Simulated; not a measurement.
# BiBrO (P4/nmm):H_i (+1), local modes and isotope shifts

Aim: the vibrational modes that H_i brings to BiBrO (P4/nmm) at charge +1. Model: a cell of 24 host atoms with 1 H put in, relaxed beforehand.

Main program and level: unnamed code; plane-wave PAW DFT, PBEsol; finite-displacement force constants among the atoms nearest to a defect, the others at rest.

### Step 1. Starting point

The cell holds 25 atoms: 8 Bi, 8 Br, 8 O and 1 H. Its edges and angles: a = 7.810 Å, b = 7.810 Å, c = 8.339 Å, α = 90.0°, β = 90.0°, γ = 90.0°. It derives from BiBrO (space group P4/nmm). Nearest the centre at fractional (0.626, 0.376, 0.428): H25 at 0.57 Å, Br16 at 1.42 Å, Br21 at 2.08 Å, Bi20 at 2.78 Å, Br22 at 3.22 Å, Br4 at 3.24 Å, Br9 at 3.69 Å, Br15 at 3.70 Å. The cell carries charge +1.

The cell's shortest repeat is 7.8 Å.

### Step 2. Vibrational modes, charge +1

Forces under small displacements give the force constants. A mode that lives on the defect needs only the atoms around it, at up to six displacements each.

The 5 atoms nearest to the defect's light atom are displaced in turn, the others stay at rest.

Input file phon.qp1/input.yaml:

```yaml
crystal:
  lattice:
    - [7.81015042, 0.0, 0.0]
    - [0.0, 7.81015042, 0.0]
    - [0.0, 0.0, 8.33899773]
  atoms:
    - { symbol: Bi, position: [0.0040162671, 0.24750133448, 0.84915738695] }
    - { symbol: Bi, position: [0.24506699657, -0.00655963541, 0.14661893759] }
    - { symbol: Br, position: [0.24737342224, -0.00421984176, 0.66544410017] }
    - { symbol: Br, position: [0.00545459496, 0.24814190957, 0.32870171058] }
    - { symbol: O, position: [0.00204667785, -0.00245875882, -0.00409670074] }
    - { symbol: O, position: [0.25119956131, 0.24786785656, -0.00250731446] }
    - { symbol: Bi, position: [0.0061281613, 0.75451996729, 0.84505588135] }
    - { symbol: Bi, position: [0.24714612298, 0.5004978079, 0.14263313599] }
    - { symbol: Br, position: [0.245724995, 0.49991966698, 0.66306649018] }
    - { symbol: Br, position: [0.00375080382, 0.75210847254, 0.32621591168] }
    - { symbol: O, position: [3.847935e-05, 0.50011114024, -0.00567837014] }
    - { symbol: O, position: [0.24917560576, 0.75043536068, -0.00411739792] }
    - { symbol: Bi, position: [0.49820743986, 0.24661323368, 0.8517382532] }
    - { symbol: Bi, position: [0.75207178138, -0.0044707569, 0.14262193061] }
    - { symbol: Br, position: [0.75158465866, -0.00591708697, 0.66305277281] }
    - { symbol: Br, position: [0.50475415619, 0.25302506685, 0.373409021] }
    - { symbol: O, position: [0.49947553644, -0.00040568863, -0.00252051441] }
    - { symbol: O, position: [0.74964998976, 0.24989585955, -0.0041046588] }
    - { symbol: Bi, position: [0.49913441795, 0.75238618316, 0.84912069773] }
    - { symbol: Bi, position: [0.75300651835, 0.50136993471, 0.14000685002] }
    - { symbol: Br, position: [0.74667512991, 0.49508094023, 0.61933317203] }
    - { symbol: Br, position: [0.49972980409, 0.75387785117, 0.32873563402] }
    - { symbol: O, position: [0.50151384395, 0.49804355124, -0.00412164329] }
    - { symbol: O, position: [0.75171529081, 0.74841104575, -0.00570636169] }
    - { symbol: H, position: [0.62568675559, 0.37402067797, 0.49603618707] }
  host:
    repeats: [2, 2, 1]
    atoms:
      - { symbol: Bi, position: [0.0, 0.5, 0.84960258] }
      - { symbol: Bi, position: [0.5, 0.0, 0.15039742] }
      - { symbol: Br, position: [0.5, 0.0, 0.66412126] }
      - { symbol: Br, position: [0.0, 0.5, 0.33587874] }
      - { symbol: O, position: [0.0, 0.0, 0.0] }
      - { symbol: O, position: [0.5, 0.5, 0.0] }
total_charge: 1
basis:
  ecutwfc: 420
  xc_grid: 2
hamiltonian:
  xc: pbesol
kpoints:
  mp_grid: { grid: [1, 1, 1] }
scf:
  occupations: { method: fermi_dirac, width: 0.01 }
  max_iter: 80
output: {}
checkpoint:
  read: "../qp1.relax_smeared.run"
  write: "../phon.qp1.run"
  compress: false
  write_wavefunctions: false
  write_every: 100000
phonons:
  supercell: [1, 1, 1]
  displaced_sites: [12, 15, 19, 20, 24]
```

The run is started by

```sh
dft run input.yaml --threads 4 --pin off --max-ram 7536MiB --backend cpu --events-out ev --progress --plain --runs-dir out
```

Numbers of over 12 decimals in the logs are rounded to 6 here.

Log:

```text
[... repeated set-up lines and file paths are left out, and long positions are rounded to six places ...]
Engine: dft, x86_64-unknown-linux-gnu
Pseudopotentials: kind: paw
Pseudopotential: Bi, paw, valence charge 15, recommended cutoff 420 eV (normal), Bi.paw
Pseudopotential: Br, paw, valence charge 7, recommended cutoff 420 eV (normal), Br.paw
Pseudopotential: O, paw, valence charge 6, recommended cutoff 420 eV (normal), O.paw
Pseudopotential: H, paw, valence charge 1, recommended cutoff 420 eV (normal), H.paw
Functional definition: PBEsol
  exchange = pbesol_x
  correlation = pbesol_c
Crystal: 25 atoms, lattice volume = 508.666 Å³
Basis set: ecut = 420 eV, 9907 PW (Γ), exchange–correlation on 108×108×120 points (8 copies of the dense FFT grid, shifted against one another)
Bands: 137, of which v1, the nominal top of the filled ones, is band 112 counted from 1 (111 counted from 0)
Symmetry: 1 space group operations
k-points: 1
Non-local potential: Bi, projectors of the file, l = 0: 2, l = 1: 2, l = 2: 2, l = 3: 2
Non-local potential: Br, projectors of the file, l = 0: 2, l = 1: 2, l = 2: 2
Non-local potential: O, projectors of the file, l = 0: 2, l = 1: 2, l = 2: 1
Non-local potential: H, projectors of the file, l = 0: 2, l = 1: 1
PAW form: soft (Blöchl's): semilocal exchange-correlation on the pseudo side does not see the compensation charge
PAW frozen core: Bi, regenerated for the run's functional, and the local potential with it (the file was generated under x = pbe(κ = 0.804, μ = 0.219515), c = pbe(β = 0.066725))
PAW frozen core: Br, regenerated for the run's functional, and the local potential with it (the file was generated under x = pbe(κ = 0.804, μ = 0.219515), c = pbe(β = 0.066725))
PAW frozen core: O, regenerated for the run's functional, and the local potential with it (the file was generated under x = pbe(κ = 0.804, μ = 0.219515), c = pbe(β = 0.066725))
PAW one-centre angular grid: Bi, 590 points (default); XC on 64 Gauss nodes
PAW one-centre angular grid: Br, 110 points (default); XC on 64 Gauss nodes
PAW one-centre angular grid: O, 110 points (default); XC on 64 Gauss nodes
PAW one-centre angular grid: H, 110 points (default); XC on 64 Gauss nodes
Initial density: read from a saved state, or passed on in memory by an earlier SCF of this step, an earlier step, the calling program or the single point that the run made first
Stability of the state it starts from, as read at its close in the unpolarized treatment: not read negative (Ritz values of 1 − χ₀K, real part plus size of imaginary part, from 1.1 to 1.6, by its mixing steps under no symmetry)
Initial wavefunctions: those read from a saved state, or passed on in memory by an earlier step or the calling program
Functional: x = pbesol(κ = 0.804, μ = 0.123457), c = pbesol(β = 0.046)
iter 1 solved again at ethr=6.46e-12 eV; its pass at ethr=3.10e-3 eV (dr2=1.45e-8 eV) is discarded
SCF iter   1: F=—  HF=-124344.465617 eV  |F-HF|=—  |Δ(HF+E_count)|=         —  Δρ=1.51e-6  dr2=1.44e-8  ethr=6.46e-12  ⟨swp⟩=2.0  Hψ=390  notcnv=0
preconditioner: auto → Resta (q_TF=auto, 2.380 Å⁻¹)  ε∞=3.2  [insulator: Δε(μ)=2.383 eV  Ē_g=16.508 eV  σ=0.010 eV  W_gap=1.00  n_scr=110 (ndim 8)  ℏωp=24.6 eV  f_vac=0.020  D(μ)=0.00/eV (n_scr^D=0)  ε∞_Penn≈3.2]
SCF iter   2: F=—  HF=-124344.465617 eV  |F-HF|=—  |Δ(HF+E_count)|=   3.73e-9  Δρ=9.61e-7  dr2=6.28e-9  ethr=6.41e-12  ⟨swp⟩=2.0  Hψ=176  notcnv=0
SCF iter   3: F=—  HF=-124344.465617 eV  |F-HF|=—  |Δ(HF+E_count)|=   2.28e-9  Δρ=6.55e-7  dr2=2.93e-9  ethr=2.80e-12  ⟨swp⟩=2.0  Hψ=185  notcnv=0
SCF iter   4: F=-124344.465617 eV  HF=-124344.465617 eV  |F-HF|=1.46e-11  |Δ(HF+E_count)|=   1.25e-9  Δρ=9.09e-8  dr2=5.41e-11  ethr=1.00e-12  ⟨swp⟩=4.0  Hψ=617  notcnv=0
SCF 1 converged in 4 iterations: F = -124344.465617 eV  dr2 = 5.41e-11
[...]
SCF 2 converged in 10 iterations: F = -124344.465590 eV  dr2 = 1.30e-12
[...]
SCF 7 converged in 6 iterations: F = -124344.465578 eV  dr2 = 3.86e-12
[...]
SCF 8 converged in 9 iterations: F = -124344.465603 eV  dr2 = 2.14e-12
[...]
SCF 9 converged in 6 iterations: F = -124344.465608 eV  dr2 = 3.20e-12
[...]
SCF 10 converged in 9 iterations: F = -124344.465605 eV  dr2 = 2.08e-12
[...]
SCF 11 converged in 6 iterations: F = -124344.465606 eV  dr2 = 3.34e-12
[...]
SCF 12 converged in 9 iterations: F = -124344.465602 eV  dr2 = 2.36e-12
[...]
SCF 13 converged in 6 iterations: F = -124344.465612 eV  dr2 = 3.30e-12
[...]
SCF 14 converged in 9 iterations: F = -124344.465610 eV  dr2 = 2.33e-12
[...]
SCF 27 converged in 6 iterations: F = -124344.465591 eV  dr2 = 3.38e-12
[...]
SCF 28 converged in 10 iterations: F = -124344.465586 eV  dr2 = 2.05e-12
[...]
SCF 29 converged in 6 iterations: F = -124344.465588 eV  dr2 = 3.25e-12
[...]
SCF 30 converged in 10 iterations: F = -124344.465579 eV  dr2 = 1.37e-12
[...]
SCF 31 converged in 6 iterations: F = -124344.465588 eV  dr2 = 3.43e-12
SCF converged after 4 iterations
Free energy (F): -124344.465617 eV
Harris-Foulkes:  -124344.465617 eV  (|F-HF|=1.46e-11)
Internal energy: -124344.465617 eV  (E = F + TS)
E sigma→0 (E₀):  -124344.465617 eV
Fermi energy:    8.265768 eV
--- Per-component energies (eV) ---
  E_band       = -991.920980
  E_kinetic    = 4881.526330
  E_local      = -23120.638181  (includes V_loc(G=0)·N_el)
  E_nonlocal   = 5481.761961
  E_hartree    = 8595.081876
  E_xc         = -3886.503042
  E_vxc        = -2742.520591  (∫ρ·V_xc dr)
  E_paw        = -102917.807681  (= ΣΔE_a)
  E_vpaw       = -2682.229935  (= ΣTr[D̂ρ^β])
  E_aug_tail   = 0.015036  (compensation charges beyond the density's cutoff)
  E_ewald      = -13379.640398
  E_core_change = 1.738484  (= ΣΔE_core)
  E_smearing   = -0.000000  (= −TS)
  E_closure    = 0.000000  (closes the sum)
  E_deformation_potential = 14.036784  (in the stress; not in F)
  Σ components = -124344.465617   (vs F -124344.465617, Δ=0.00e0)
--- Forces (eV/Å), atoms counted from 1 ---
  atom   1  Bi    -0.00155107     0.00128851    -0.00114813
  atom   2  Bi     0.00077865     0.00098998    -0.00076648
  [... 1 atom left out ...]
  atom   4  Br     0.00090838    -0.00093908     0.00039934
  [... 4 atoms left out ...]
  atom   9  Br    -0.00061132     0.00048245    -0.00015772
  [... 3 atoms left out ...]
  atom  13  Bi     0.00124849     0.00115913     0.00218266
  [... 1 atom left out ...]
  atom  15  Br     0.00010510    -0.00039244     0.00018522
  atom  16  Br    -0.00093877    -0.00020558    -0.00195180
  [... 3 atoms left out ...]
  atom  20  Bi    -0.00151038    -0.00044108    -0.00186142
  atom  21  Br     0.00041941     0.00042680    -0.00086292
  atom  22  Br    -0.00070282     0.00032107     0.00030240
  atom  23  O     -0.00093099     0.00142456     0.00053224
  [... 1 atom left out ...]
  atom  25  H      0.00019350     0.00019389    -0.00019561
  max |Σ_I F_I| component: 3.53e-6 eV/Å
--- Band table (eV) ---
  k-point 0: bands = ["-15.0155", "-14.9929", "-14.9786", "-14.9250", [... 129 left out ...] "13.4349", "13.4826", "13.8965", "14.0773"]
--- Phonons: 30 displaced members + reference (amplitude 0.0025 Å, Σ member SCF iterations 231) ---
  symmetry images taken by strict's conditions (phonons.symmetry_images: auto; settled by no image being taken that strict refuses)
  force constants formed among 5 of 25 sites (Bi 12, Br 15, Bi 19, Br 20, H 24); the other 20 at rest. The modes move the named sites alone.
  the frequencies, the zero-point energy and the sums are of the block with the acoustic sum rule laid on its rows. Row sums over every site: 1.1e-4 eV/Å² at the most
  transpose residual: 3.8e-5 eV/Å²
  largest component of a force at the reference: 2.2e-3 eV/Å on a named site, 2.0e-3 eV/Å on a site at rest
  frequencies among the named sites at Γ of the cell (cm⁻¹): 40.97 53.28 55.18 59.46 60.69 89.14 98.17 116.60 118.54 118.96 129.17 211.64 574.86 673.70 1101.57
  unstable modes among the named sites: 0
  frequencies as built, with no sum rule (cm⁻¹): 40.96 53.28 55.18 59.46 60.69 89.14 98.17 116.60 118.54 118.96 129.17 211.64 574.87 673.69 1101.57
  zero-point energy: 0.217092 eV/cell   skipped modes (ω ≤ 0): 0
  not written: the harmonic force-constant file, the file of eigenvectors (these modes' are written with the force constants), the density of states and the dispersion, which are of every site
```

It took 42 s on 4 threads of Intel Xeon Platinum 8488C (Sapphire Rapids), shared host; peak memory 0.68 GiB; 2.4 min of CPU time.

Reading the cycles: dr2 is the Hartree energy of the density residual (eV), the measure of convergence; HF is the Harris–Foulkes estimate of the energy, which meets the free energy F at convergence.

Frequencies (cm⁻¹): 41, 53, 55, 59, 61, 89, 98, 117, 119, 119, 129, 212, 575, 674, 1102.

The highest modes, neighbours within 0.3 cm⁻¹ together, with the atoms that hold the largest share of the mass-weighted motion:

```csv
mode (cm⁻¹),modes,mostly on,share
1102,1,H25,1.00
674,1,H25,1.00
575,1,H25,0.99
212,1,2 Br atoms,1.00
129,1,2 Bi atoms,1.00
119,1,2 Bi atoms,1.00
119,1,2 Bi atoms,1.00
117,1,2 Bi atoms,0.99
98,1,2 Bi atoms,1.00
89,1,2 Bi atoms,1.00
61,1,2 Br atoms,0.99
59,1,2 Br atoms,0.99
```

Displacements in the mode at 1102 cm⁻¹, the longest set to 1:

```csv
atom,x,y,z
H25,-0.58,-0.58,-0.57
```

The same force constants with one atom's mass changed (harmonic; one of equivalent atoms and modes; a selection: the three modes with most weight on each atom were tried, and rows pass where the shift fits the atom's share). 0.113 u is the muon, whose zero-point motion makes the harmonic value poor.

```csv
atom,mass (u),new mass (u),mode (cm⁻¹),with the new mass (cm⁻¹),old over new
H25,1.008,0.113,1102,3277,0.336
H25,1.008,0.113,674,2006,0.336
H25,1.008,0.113,575,1708,0.337
H25,1.008,2.014,1102,781,1.410
H25,1.008,2.014,674,477,1.412
H25,1.008,2.014,575,408,1.408
H25,1.008,3.016,1102,640,1.721
H25,1.008,3.016,674,390,1.726
H25,1.008,3.016,575,335,1.717
```

### Step 3. Summary of results

- atoms displaced: 5
- highest modes: 1102, 674, 575, 212 cm⁻¹
- highest mode lies on: H25, share 1.00

**Reading.** The highest mode among the displaced atoms lies at 1102 cm⁻¹, with a share of 1.00 on H25. More than 3 % above the host's highest zone-centre mode (508 cm⁻¹, from a linear-response run of the host's unit cell, which may be at another functional or a lower cutoff, so it is good to some per cent) lie 1102 cm⁻¹ (H25), 674 cm⁻¹ (H25), 575 cm⁻¹ (H25). A mode above the host's spectrum can't spread into the crystal, and holding atoms can only lower the highest mode, so that one is local unless the host has higher modes off the zone centre. In the relaxed cell the nearest neighbours of H25 are Br16 at 1.68 Å, Br21 at 1.69 Å and Bi13 at 3.28 Å. Deuterium moves the 1102 cm⁻¹ mode to 781 cm⁻¹, a ratio of 1.410 against √2 = 1.414 for a hydrogen on a fixed wall. Limits: harmonic modes at zero temperature, the far atoms held, one cell of 25 atoms sampled at the zone centre, and PBEsol's own bond lengths, which move frequencies by a few per cent.

[Logs are printed without paths, hosts, clocks, repeated set-up lines and the standing remarks that a program may print on its own settings, such as how far it seeks lower states.]

[Hosts, paths, dates, database ids (printed as entryN), source tags and the programs' standing remarks are cut or masked in the printed files.]

[For some hosts the program warned that the k-mesh of the response run may be too coarse for force constants and the static dielectric constant; such warnings are not shown here.]
